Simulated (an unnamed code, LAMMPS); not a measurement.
**Rapidly quenched Fe37Si35Mg27 (at. %) (62 atoms): cheaper and dearer calculations compared**

One fixed geometry of rapidly quenched Fe37Si35Mg27 (at. %) (62 atoms) is solved on a ladder of settings. A setting counts as converged where the r.m.s. difference of forces stays under 1 % of the r.m.s. force.

Program: the unnamed code. Level of theory: Kohn-Sham DFT, PBE, PAW (set soft_2), plane waves. Results are calculated unless marked as measured.

## 1. The structure

The cell holds 62 atoms: 23 Fe, 22 Si and 17 Mg. Its edges and angles: a = 10.704 Å, b = 10.704 Å, c = 10.704 Å, α = 90.0°, β = 90.0°, γ = 90.0°. 62 atoms (23 Fe, 22 Si, 17 Mg) placed at random at 3.32 g/cm³, melted at 2000 K for 10 ps at fixed volume with the MEAM Al-Si-Mg-Cu-Fe potential (Jelinek et al., Phys. Rev. B 85, 245102 (2012)). Quenched from 2000 K to 300 K at 6 K/ps and zero pressure, held 5 ps.

What the set-up can't give: The quench rate of 6 K/ps is many orders above laboratory rates, so the cell is likely richer in defects and strain than a real sample. The network of bonds at the start is that of the classical potential that made the cell, and needn't be the one that DFT or experiment would give. The Brillouin zone is sampled at Γ only, in a cell whose shortest periodic width is 11 Å.

## 2. The classical run that made the cell

A classical potential supplies the starting structure, since it reaches far longer times than DFT.

This step: classical MD, MEAM Al-Si-Mg-Cu-Fe potential (Jelinek et al., Phys. Rev. B 85, 245102 (2012)) (LAMMPS 22 Jul 2025 - Update 4).

Contents of in.lmp:

```
# melt-quench of Fe23Si22Mg17
units metal
atom_style atomic
boundary p p p
region box block 0 10.4994 0 10.4994 0 10.4994
create_box 3 box
mass 1 55.8450   # Fe
mass 2 28.0850   # Si
mass 3 24.3050   # Mg
create_atoms 1 random 23 766826 NULL overlap 1.91 maxtry 2000
create_atoms 2 random 22 766833 NULL overlap 1.91 maxtry 2000
create_atoms 3 random 17 766840 NULL overlap 1.91 maxtry 2000
pair_style meam
pair_coeff * * library.meam AlS SiS MgS CuS FeS AlSiMgCuFe.meam FeS SiS MgS
neigh_modify delay 0 every 1 check yes
thermo_style custom step time temp pe press density
thermo_modify norm yes
timestep 0.002
thermo 100
min_style cg
minimize 1e-4 1e-4 200 2000
reset_timestep 0
velocity all create 2000 766827 mom yes dist gaussian
fix lim all nve/limit 0.05
fix lan all langevin 2000 2000 0.2 766828 zero yes
thermo 500
run 1000 post no
unfix lim
unfix lan
thermo 833
fix md all nvt temp 2000 2000 0.2
run 5000 post no
unfix md
thermo 14166
fix md all npt temp 2000 300 0.2 iso 0 0 2
run 141667 post no
unfix md
thermo 1250
fix md all npt temp 300 300 0.2 iso 0 0 2
run 2500 post no
unfix md
write_dump all custom glass.dump id type xs ys zs modify sort id
```

The run is started by

```
$ lmp -in in.lmp -log none -nocite
```

Numbers of over 12 decimals in the logs are rounded to 6 here.

The program printed:

```text
LAMMPS (22 Jul 2025 - Update 4)
Created orthogonal box = (0 0 0) to (10.4994 10.4994 10.4994)
Created 23 atoms
Created 22 atoms
Created 17 atoms
   Step          Time           Temp          PotEng         Press         Density
         0   0              0             -1.3917084      359606.17      3.3220891
        36   0.072          0             -3.2154318     -4149.8446      3.3220891
Minimization stats:
  Stopping criterion = energy tolerance
  Energy initial, next-to-last, final =
     -1.39170836251948  -3.21524829695963  -3.21543175581264
  Force two-norm initial, final = 83.203707 5.8687035
  Iterations, force evaluations = 36 48
   Step          Time           Temp          PotEng         Press         Density
         0   0              2000          -3.2154318      10403.075      3.3220891
       500   1              1675.5314     -3.1381848      23056.616      3.3220891
      1000   2              1772.3006     -3.1302615      36948.692      3.3220891
   Step          Time           Temp          PotEng         Press         Density
      1000   2              1772.3006     -3.1302615      36948.692      3.3220891
      1666   3.332          1970.5541     -3.1487743      24307.141      3.3220891
      2499   4.998          1794.7453     -3.1685802      38884.419      3.3220891
      3332   6.664          1827.5482     -3.2001146      26596.866      3.3220891
      4165   8.33           1830.9048     -3.1905391      58818.775      3.3220891
      4998   9.996          1910.182      -3.2689882      37504.757      3.3220891
      5831   11.662         1989.8425     -3.2419962      34642.11       3.3220891
[... 1 line left out ...]
   Step          Time           Temp          PotEng         Press         Density
[... 12 lines left out ...]
   Step          Time           Temp          PotEng         Press         Density
    147667   295.334        306.99421     -3.6033152      9521.7779      3.1518459
    148750   297.5          315.05887     -3.6007118     -4814.7049      3.110043
    150000   300            300.65421     -3.6016378     -237.21097      3.1535717
    150167   300.334        374.72461     -3.5998215     -2395.8373      3.1351666
```

## 3. Plane-wave single point

This run is the reference for what follows, at a cutoff of 420 eV.

Contents of input.yaml:

```yaml
crystal:
  lattice:
    - [10.70405, 0.0, 0.0]
    - [0.0, 10.70405, 0.0]
    - [0.0, 0.0, 10.70405]
  atoms:
    - { symbol: Fe, position: [0.90896, 0.25853, 0.83748], spin: 2.2 }
    - { symbol: Fe, position: [0.12565, 0.21054, 0.9337], spin: 2.2 }
    - { symbol: Fe, position: [0.9404, 0.90851, 0.75226], spin: 2.2 }
    - { symbol: Fe, position: [0.73819, 0.1527, 0.09207], spin: 2.2 }
    - { symbol: Fe, position: [0.78284, 0.83283, 0.94628], spin: 2.2 }
    - { symbol: Fe, position: [0.29796, 0.0272, 0.14097], spin: 2.2 }
    - { symbol: Fe, position: [0.82015, 0.05903, 0.90041], spin: 2.2 }
    - { symbol: Fe, position: [0.82906, 0.11107, 0.6778], spin: 2.2 }
    - { symbol: Fe, position: [0.60838, 0.85234, 0.14769], spin: 2.2 }
    - { symbol: Fe, position: [0.95995, 0.09803, 0.21645], spin: 2.2 }
    - { symbol: Fe, position: [0.46161, 0.68932, 0.16552], spin: 2.2 }
    - { symbol: Fe, position: [0.25598, 0.77921, 0.2545], spin: 2.2 }
    - { symbol: Fe, position: [0.95958, 0.80239, 0.09884], spin: 2.2 }
    - { symbol: Fe, position: [0.15136, 0.89458, 0.81632], spin: 2.2 }
    - { symbol: Fe, position: [0.02091, 0.00207, 0.994], spin: 2.2 }
    - { symbol: Fe, position: [0.62092, 0.99323, 0.96013], spin: 2.2 }
    - { symbol: Fe, position: [0.18801, 0.85313, 0.03962], spin: 2.2 }
    - { symbol: Fe, position: [0.44392, 0.13264, 0.97767], spin: 2.2 }
    - { symbol: Fe, position: [0.42967, 0.86211, 0.99738], spin: 2.2 }
    - { symbol: Fe, position: [0.18072, 0.64843, 0.89945], spin: 2.2 }
    - { symbol: Fe, position: [0.53419, 0.79826, 0.81417], spin: 2.2 }
    - { symbol: Fe, position: [0.4061, 0.63255, 0.92674], spin: 2.2 }
    - { symbol: Fe, position: [0.61389, 0.11081, 0.74862], spin: 2.2 }
    - { symbol: Si, position: [0.01402, 0.56103, 0.42657] }
    - { symbol: Si, position: [0.71844, 0.93607, 0.7413] }
    - { symbol: Si, position: [0.93946, 0.22196, 0.04314] }
    - { symbol: Si, position: [0.43171, 0.88691, 0.26296] }
    - { symbol: Si, position: [0.19385, 0.43211, 0.02379] }
    - { symbol: Si, position: [0.68671, 0.23939, 0.89701] }
    - { symbol: Si, position: [0.00256, 0.77362, 0.90093] }
    - { symbol: Si, position: [0.66623, 0.46904, 0.96158] }
    - { symbol: Si, position: [0.26763, 0.65233, 0.0896] }
    - { symbol: Si, position: [0.31547, 0.75347, 0.78654] }
    - { symbol: Si, position: [0.75006, 0.44597, 0.49383] }
    - { symbol: Si, position: [0.44193, 0.98863, 0.8046] }
    - { symbol: Si, position: [0.09547, 0.92279, 0.21992] }
    - { symbol: Si, position: [0.26323, 0.04141, 0.9348] }
    - { symbol: Si, position: [0.98761, 0.0598, 0.50577] }
    - { symbol: Si, position: [0.3773, 0.42493, 0.60541] }
    - { symbol: Si, position: [0.03719, 0.1051, 0.75373] }
    - { symbol: Si, position: [0.14466, 0.20797, 0.15738] }
    - { symbol: Si, position: [0.81323, 0.95393, 0.12568] }
    - { symbol: Si, position: [0.6019, 0.699, 0.00152] }
    - { symbol: Si, position: [0.41642, 0.43362, 0.8526] }
    - { symbol: Si, position: [0.5263, 0.05414, 0.14979] }
    - { symbol: Mg, position: [0.25186, 0.22305, 0.50888] }
    - { symbol: Mg, position: [0.22495, 0.43714, 0.29967] }
    - { symbol: Mg, position: [0.90986, 0.50745, 0.92626] }
    - { symbol: Mg, position: [0.27728, 0.66388, 0.49579] }
    - { symbol: Mg, position: [0.79334, 0.69422, 0.37171] }
    - { symbol: Mg, position: [0.8728, 0.56932, 0.67254] }
    - { symbol: Mg, position: [0.5956, 0.52416, 0.72325] }
    - { symbol: Mg, position: [0.94606, 0.51929, 0.19265] }
    - { symbol: Mg, position: [0.50412, 0.57577, 0.40485] }
    - { symbol: Mg, position: [0.55273, 0.25352, 0.53657] }
    - { symbol: Mg, position: [0.75905, 0.94039, 0.4217] }
    - { symbol: Mg, position: [0.45242, 0.3749, 0.08636] }
    - { symbol: Mg, position: [0.78941, 0.20948, 0.38487] }
    - { symbol: Mg, position: [0.02979, 0.80106, 0.5303] }
    - { symbol: Mg, position: [0.97662, 0.33625, 0.5489] }
    - { symbol: Mg, position: [0.6933, 0.44368, 0.24389] }
    - { symbol: Mg, position: [0.17104, 0.41069, 0.76662] }
magnetization:
  spin_polarized: true
kpoints:
  mp_grid: { grid: [1, 1, 1] }
hamiltonian:
  xc: pbe
scf:
  occupations: { method: fermi_dirac, width: 0.05 }
output:
  forces: true
  stress: true
  populations: true
  dos:
    method: { smearing: { sigma: 0.08 } }
    de: 0.1
    projected: { site_lists: { Fe: [Fe], Mg: [Mg], Si: [Si] } }
  eigenvalues: true
  write_density: true
  write_potential: true
  volumetric_format: npy
  elf: true
```

The run is started by

```
$ dft run input.yaml --threads 8 --pin off --max-ram 15872MiB --backend cpu --events-out ev --progress --plain --runs-dir out
```

The program printed:

```text
Engine: dft, aarch64-unknown-linux-gnu
Pseudopotentials: kind: paw
Pseudopotential: Fe, paw, valence charge 16, recommended cutoff 420 eV (normal), Fe.paw
Pseudopotential: Si, paw, valence charge 4, recommended cutoff 420 eV (normal), Si.paw
Pseudopotential: Mg, paw, valence charge 10, recommended cutoff 420 eV (normal), Mg.paw
Functional definition: PBE
  parameter kappa = 0.804
  parameter beta = 0.066725
  exchange = pbe_x(kappa = kappa, mu = beta*pi^2/3)
  correlation = pbe_c(beta = beta)
Crystal: 62 atoms, lattice volume = 1226.435 Å³
Basis set: ecut = 420 eV, 23847 PW (Γ), exchange–correlation on 144×144×144 points (8 copies of the dense FFT grid, shifted against one another)
Bands: 406, of which v1, the nominal top of the filled ones, is band 313 counted from 1 (312 counted from 0)
Symmetry: 1 space group operations
Space group: P1 (ITA 1), of the structure as read, at distance tolerance 1.1e-4 Å
Magnetic group: BNS 1.1 (UNI 1), of the structure as read, at distance tolerance 1.1e-4 Å
k-points: 1
Non-local potential: Fe, projectors of the file, l = 0: 3, l = 1: 2, l = 2: 3, l = 3: 1
Non-local potential: Si, projectors of the file, l = 0: 2, l = 1: 2, l = 2: 2
Non-local potential: Mg, projectors of the file, l = 0: 3, l = 1: 2, l = 2: 1
PAW form: soft (Blöchl's): semilocal exchange-correlation on the pseudo side does not see the compensation charge
PAW one-centre angular grid: Fe, 590 points (default); XC on 64 Gauss nodes
PAW one-centre angular grid: Si, 110 points (default); XC on 64 Gauss nodes
PAW one-centre angular grid: Mg, 110 points (default); XC on 64 Gauss nodes
Initial density: superposition of atomic densities (chi_scale 0.1, normalization cell, long waves kept (reshape's long-wave potential 0.89 eV rms))
Starting moments: Σ|m| = 50.6 μB on 23 of 62 sites
Initial wavefunctions: pseudopotential atomic-orbital guess
Functional: x = pbe(κ = 0.804, μ = 0.219515), c = pbe(β = 0.066725)
SCF iter   1: F=—  HF=-149738.713723 eV  |F-HF|=—  |Δ(HF+E_count)|=         —  Δρ=4.88e-2 (↑4.85e-2 ↓4.88e-2)  dr2=1.59e2  dr2_m=3.42e0  M=45.885 μB ∫|m|=49.882 μB  β_m=0.30  ethr=3.10e-3  ⟨swp⟩=6.0  Hψ=3074  notcnv=0  defer=10
Mixer restart at iter 1: flushing history
preconditioner: auto → Kerker (q_TF=auto, 2.439 Å⁻¹)  [metal: Δε(μ)=0.023 eV  Ē_g=5.608 eV  σ=0.050 eV  W_gap=0.12  n_scr=304 (ndim 8)  ℏωp=18.5 eV  f_vac=0.040  D(μ)=47.13/eV (n_scr^D=388)]
spin=Collinear: Kerker preconditioning applied to the charge; magnetization (m = ρ↑ − ρ↓) channel mixes plain (no charge-response kernel on spin).
SCF iter   2: F=—  HF=-149708.543435 eV  |F-HF|=—  |Δ(HF+E_count)|=    3.02e1  Δρ=2.35e-2 (↑1.97e-2 ↓2.35e-2)  dr2=3.60e1  dr2_m=3.48e0  M=49.275 μB ∫|m|=54.072 μB  β_m=0.33  ethr=3.10e-3  ⟨swp⟩=3.0  Hψ=1681  notcnv=0  defer=101
SCF iter   3: F=—  HF=-149714.579956 eV  |F-HF|=—  |Δ(HF+E_count)|=    6.04e0  Δρ=1.44e-2 (↑1.39e-2 ↓1.44e-2)  dr2=1.99e1  dr2_m=1.15e0  M=47.326 μB ∫|m|=52.765 μB  β_m=0.56  ethr=3.10e-3  ⟨swp⟩=2.0  Hψ=997  notcnv=0  defer=99
SCF iter   4: F=—  HF=-149724.759374 eV  |F-HF|=—  |Δ(HF+E_count)|=    1.02e1  Δρ=1.18e-2 (↑9.56e-3 ↓1.18e-2)  dr2=1.37e1  dr2_m=3.90e-1  M=44.005 μB ∫|m|=50.437 μB  β_m=0.78  ethr=3.10e-3  ⟨swp⟩=2.0  Hψ=965  notcnv=0  defer=99
SCF iter   5: F=—  HF=-149726.695123 eV  |F-HF|=—  |Δ(HF+E_count)|=    1.94e0  Δρ=1.76e-2 (↑1.76e-2 ↓1.06e-2)  dr2=8.81e0  dr2_m=2.25e-1  M=41.828 μB ∫|m|=48.520 μB  β_m=0.58  ethr=2.19e-3  ⟨swp⟩=3.0  Hψ=1656  notcnv=0  defer=102
SCF iter   6: F=—  HF=-149725.728360 eV  |F-HF|=—  |Δ(HF+E_count)|=   9.67e-1  Δρ=6.58e-3 (↑3.82e-3 ↓6.58e-3)  dr2=1.17e0  dr2_m=1.46e-1  M=42.065 μB ∫|m|=48.866 μB  β_m=0.69  ethr=1.41e-3  ⟨swp⟩=2.5  Hψ=1557  notcnv=0  defer=102
SCF iter   7: F=—  HF=-149725.833706 eV  |F-HF|=—  |Δ(HF+E_count)|=   1.05e-1  Δρ=3.19e-3 (↑3.19e-3 ↓1.56e-3)  dr2=4.16e-1  dr2_m=4.45e-2  M=42.696 μB ∫|m|=49.668 μB  β_m=0.76  ethr=1.88e-4  ⟨swp⟩=2.5  Hψ=1208  notcnv=0  defer=101
SCF iter   8: F=—  HF=-149725.810495 eV  |F-HF|=—  |Δ(HF+E_count)|=   2.32e-2  Δρ=1.76e-3 (↑1.76e-3 ↓1.56e-3)  dr2=1.98e-1  dr2_m=1.01e-2  M=42.990 μB ∫|m|=50.038 μB  β_m=0.73  ethr=6.65e-5  ⟨swp⟩=2.0  Hψ=1085  notcnv=0  defer=101
SCF iter   9: F=—  HF=-149725.808360 eV  |F-HF|=—  |Δ(HF+E_count)|=         —  Δρ=1.41e-3 (↑1.41e-3 ↓1.16e-3)  dr2=1.30e-1  dr2_m=3.80e-3  M=43.106 μB ∫|m|=50.180 μB  β_m=0.73  ethr=3.16e-5  ⟨swp⟩=2.0  Hψ=1483  notcnv=0  defer=101
[...]
SCF iter  22: F=—  HF=-149725.806885 eV  |F-HF|=—  |Δ(HF+E_count)|=   5.31e-7  Δρ=4.52e-6 (↑4.10e-6 ↓4.52e-6)  dr2=2.25e-6  dr2_m=5.97e-8  M=43.202 μB ∫|m|=50.309 μB  β_m=0.78  ethr=8.58e-10  ⟨swp⟩=2.0  Hψ=1375  notcnv=0  defer=101
SCF iter  23: F=—  HF=-149725.806886 eV  |F-HF|=—  |Δ(HF+E_count)|=   3.59e-7  Δρ=7.15e-6 (↑7.15e-6 ↓5.08e-6)  dr2=2.47e-6  dr2_m=3.59e-8  M=43.201 μB ∫|m|=50.308 μB  β_m=0.70  ethr=3.59e-10  ⟨swp⟩=2.0  Hψ=1380  notcnv=0  defer=101
SCF iter  24: F=—  HF=-149725.806886 eV  |F-HF|=—  |Δ(HF+E_count)|=   1.09e-7  Δρ=5.46e-6 (↑5.46e-6 ↓3.31e-6)  dr2=1.10e-6  dr2_m=2.50e-8  M=43.201 μB ∫|m|=50.308 μB  β_m=0.56  ethr=3.59e-10  ⟨swp⟩=2.0  Hψ=1396  notcnv=0  defer=101
SCF iter  25: F=—  HF=-149725.806886 eV  |F-HF|=—  |Δ(HF+E_count)|=   3.18e-8  Δρ=1.74e-6 (↑1.74e-6 ↓1.36e-6)  dr2=1.71e-7  dr2_m=5.75e-9  M=43.201 μB ∫|m|=50.308 μB  β_m=0.59  ethr=1.75e-10  ⟨swp⟩=2.0  Hψ=1247  notcnv=0  defer=101
SCF iter  26: F=—  HF=-149725.806886 eV  |F-HF|=—  |Δ(HF+E_count)|=   1.38e-8  Δρ=1.39e-6 (↑1.39e-6 ↓1.19e-6)  dr2=9.53e-8  dr2_m=3.62e-9  M=43.201 μB ∫|m|=50.308 μB  β_m=0.59  ethr=2.73e-11  ⟨swp⟩=2.0  Hψ=1354  notcnv=0  defer=101
SCF iter  27: F=—  HF=-149725.806886 eV  |F-HF|=—  |Δ(HF+E_count)|=   1.70e-8  Δρ=8.50e-7 (↑7.21e-7 ↓8.50e-7)  dr2=3.98e-8  dr2_m=3.74e-9  M=43.201 μB ∫|m|=50.308 μB  β_m=0.79  ethr=1.52e-11  ⟨swp⟩=2.0  Hψ=1303  notcnv=0  defer=101
SCF iter  28: F=—  HF=-149725.806886 eV  |F-HF|=—  |Δ(HF+E_count)|=   2.27e-9  Δρ=1.59e-6 (↑9.10e-7 ↓1.59e-6)  dr2=1.01e-7  dr2_m=1.90e-9  M=43.201 μB ∫|m|=50.308 μB  β_m=0.81  ethr=6.35e-12  ⟨swp⟩=2.0  Hψ=1050  notcnv=0  defer=101
SCF iter  29: F=—  HF=-149725.806886 eV  |F-HF|=—  |Δ(HF+E_count)|=   4.95e-9  Δρ=8.67e-7 (↑8.67e-7 ↓5.82e-7)  dr2=2.51e-8  dr2_m=4.04e-10  M=43.201 μB ∫|m|=50.308 μB  β_m=0.65  ethr=6.35e-12  ⟨swp⟩=2.0  Hψ=1333  notcnv=0  defer=101
SCF iter  30: F=—  HF=-149725.806886 eV  |F-HF|=—  |Δ(HF+E_count)|=   2.27e-9  Δρ=1.67e-6 (↑7.89e-7 ↓1.67e-6)  dr2=1.05e-7  dr2_m=2.56e-9  M=43.201 μB ∫|m|=50.308 μB  β_m=0.66  ethr=4.02e-12  ⟨swp⟩=2.0  Hψ=1295  notcnv=0  defer=101
SCF iter  31: F=-149725.806886 eV  HF=-149725.806886 eV  |F-HF|=6.73e-8  |Δ(HF+E_count)|=   1.05e-9  Δρ=1.38e-6 (↑7.97e-7 ↓1.38e-6)  dr2=7.17e-8  dr2_m=1.23e-9  M=43.201 μB ∫|m|=50.308 μB  ethr=4.02e-12  ⟨swp⟩=14.0  Hψ=5734  notcnv=0
SCF 1 converged in 31 iterations: F = -149725.806886 eV  dr2 = 7.17e-8
  greatest PAW one-centre occupation: 1.002 electrons in one spin orbital (limit 2), on the Fe atom at site 12 (counted from 0), in its partial waves of l = 1
SCF converged after 31 iterations
Magnetization: 43.2013 μB (334.6006 up, 291.3994 down)
Absolute magnetization: 50.3217 μB (∫|ρ↑−ρ↓|, with the PAW one-centre terms)
Spin contamination: 2.4297 ħ² per cell (⟨S²⟩ above its minimum at these occupations)
Per-site moments (μB) at R_I (Å): [(2.061424, 0.932100), (1.435834, 0.954939), (2.055014, 0.927889), (1.676669, 0.949779), (2.182994, 0.965081), [...]
Free energy (F): -149725.806886 eV
Harris-Foulkes:  -149725.806886 eV  (|F-HF|=6.73e-8)
Internal energy: -149725.438877 eV  (E = F + TS)
E sigma→0 (E₀):  -149725.622881 eV
Entropy (-TS):   -0.368009 eV (-5.936 meV/atom)
Fermi energy:    7.607035 eV
--- Per-component energies (eV) ---
  E_band       = -14469.386555
  E_kinetic    = 10238.656912
  E_local      = -149121.078635  (includes V_loc(G=0)·N_el)
  E_nonlocal   = 7237.076509
  E_hartree    = 64875.670931
  E_xc         = -4392.564374
  E_vxc        = -5120.558024  (∫ρ·V_xc dr)
  E_paw        = -47699.299653  (= ΣΔE_a)
  E_vpaw       = -7454.855589  (= ΣTr[D̂ρ^β])
  E_aug_tail   = 0.019674  (compensation charges beyond the density's cutoff)
  E_ewald      = -30863.920241
  E_smearing   = -0.368009  (= −TS)
  E_closure    = -0.000000  (closes the sum)
  Σ components = -149725.806886   (vs F -149725.806886, Δ=0.00e0)
--- Forces (eV/Å), atoms counted from 1 ---
  atom   1  Fe     0.03984736     0.58370428    -0.60588133
  atom   2  Fe     0.40819680     0.45169648    -0.15510322
  atom   3  Fe    -1.19829847     0.33273092    -0.77303758
  atom   4  Fe    -0.73831291     0.20836271     0.96361194
  atom   5  Fe     0.23794095    -0.77335037    -0.90775181
  atom   6  Fe    -0.34308174     0.23636733     0.85596578
  atom   7  Fe     0.68050253     0.22151747     0.17855440
  atom   8  Fe    -0.06742110     0.75775913    -1.00703288
  atom   9  Fe     2.02340523     0.42716404     0.86221717
  atom  10  Fe    -0.41347890    -0.67681435     0.56110895
  atom  11  Fe    -0.07381691    -0.61240034     0.51095254
  atom  12  Fe    -0.16235892     0.04397045     0.34386163
  atom  13  Fe    -0.24724801    -0.14313544     1.66451060
  atom  14  Fe     0.61699070     0.36863023    -0.41502272
[...]
atom  61  Mg    -0.40190487    -0.08217519    -0.64206106
  atom  62  Mg    -0.46494466     0.01126068    -0.15483150
  max |Σ_I F_I| component: 8.71e-5 eV/Å
--- Stress (GPa, compression-positive) ---
       -2.694499      -0.840311      -0.154000
       -0.840311      -3.548301       0.513521
       -0.154000       0.513521      -2.322172
  P = ⅓ Tr σ = -2.8550 GPa (-28.550 kbar)
--- Band table (eV) ---
  k-point 0 ↑: bands = ["-81.0431", "-80.8105", "-80.6967", "-80.6138", [... 390 levels ...], "11.9302", "11.9745", "12.0188", "12.0717", "12.2090", "12.2381", "12.2735", "12.3608", "12.4560", "12.4897", "12.5674", "12.6015"]
  k-point 0 ↓: bands = ["-78.2684", "-78.1916", "-78.1865", "-78.1764", [... 390 levels ...], "12.2080", "12.2468", "12.3377", "12.3794", "12.4422", "12.4472", "12.5420", "12.5981", "12.6776", "12.7660", "12.7960", "12.8409"]
--- Löwdin populations: 62 sites ---
  site symbol       q [e]    m [muB]
     0     Fe     15.7664     2.2115
     1     Fe     15.7296     1.5203
     2     Fe     15.6773     2.1993
[...]
61     Mg      8.9254    -0.0519
  spilling = 0.015516 (of n_electrons = 626.000000)
```

Run time: 48 s. Hardware: 8 threads of Arm Neoverse V2, shared host; peak memory 2.8 GiB.

Reading the cycles: dr2 is the Hartree energy of the density residual (eV), the measure of convergence; HF is the Harris–Foulkes estimate of the energy, which meets the free energy F at convergence.

The program notes that the stability of the SCF solution was not settled.

Numbers from this run:

| Item | Value |
| --- | --- |
| free energy | -149725.8069 eV |
| free energy per atom | -2414.9324 eV/atom |
| SCF cycles | 31 |
| pressure | -2.855 GPa |
| r.m.s. force component | 0.5517 eV/Å |
| longest force | 2.241 eV/Å |
| Fermi energy | 7.607 eV |
| levels partly filled by over 2 per cent | 19 |
| total moment | 43.2 μB |
| absolute moment | 50.32 μB |
| spilling of the projection | 0.01552 |

The r.m.s. force component of 0.55 eV/Å and the pressure of -2.9 GPa set the scale for the differences below.

(Part 1 of 4 ends here.)

[Logs are printed without paths, hosts, clocks, repeated set-up lines and the standing remarks that a program may print on its own settings, such as how far it seeks lower states.]

[Hosts, paths, dates, database ids (printed as entryN), source tags and the programs' standing remarks are cut or masked in the printed files.]
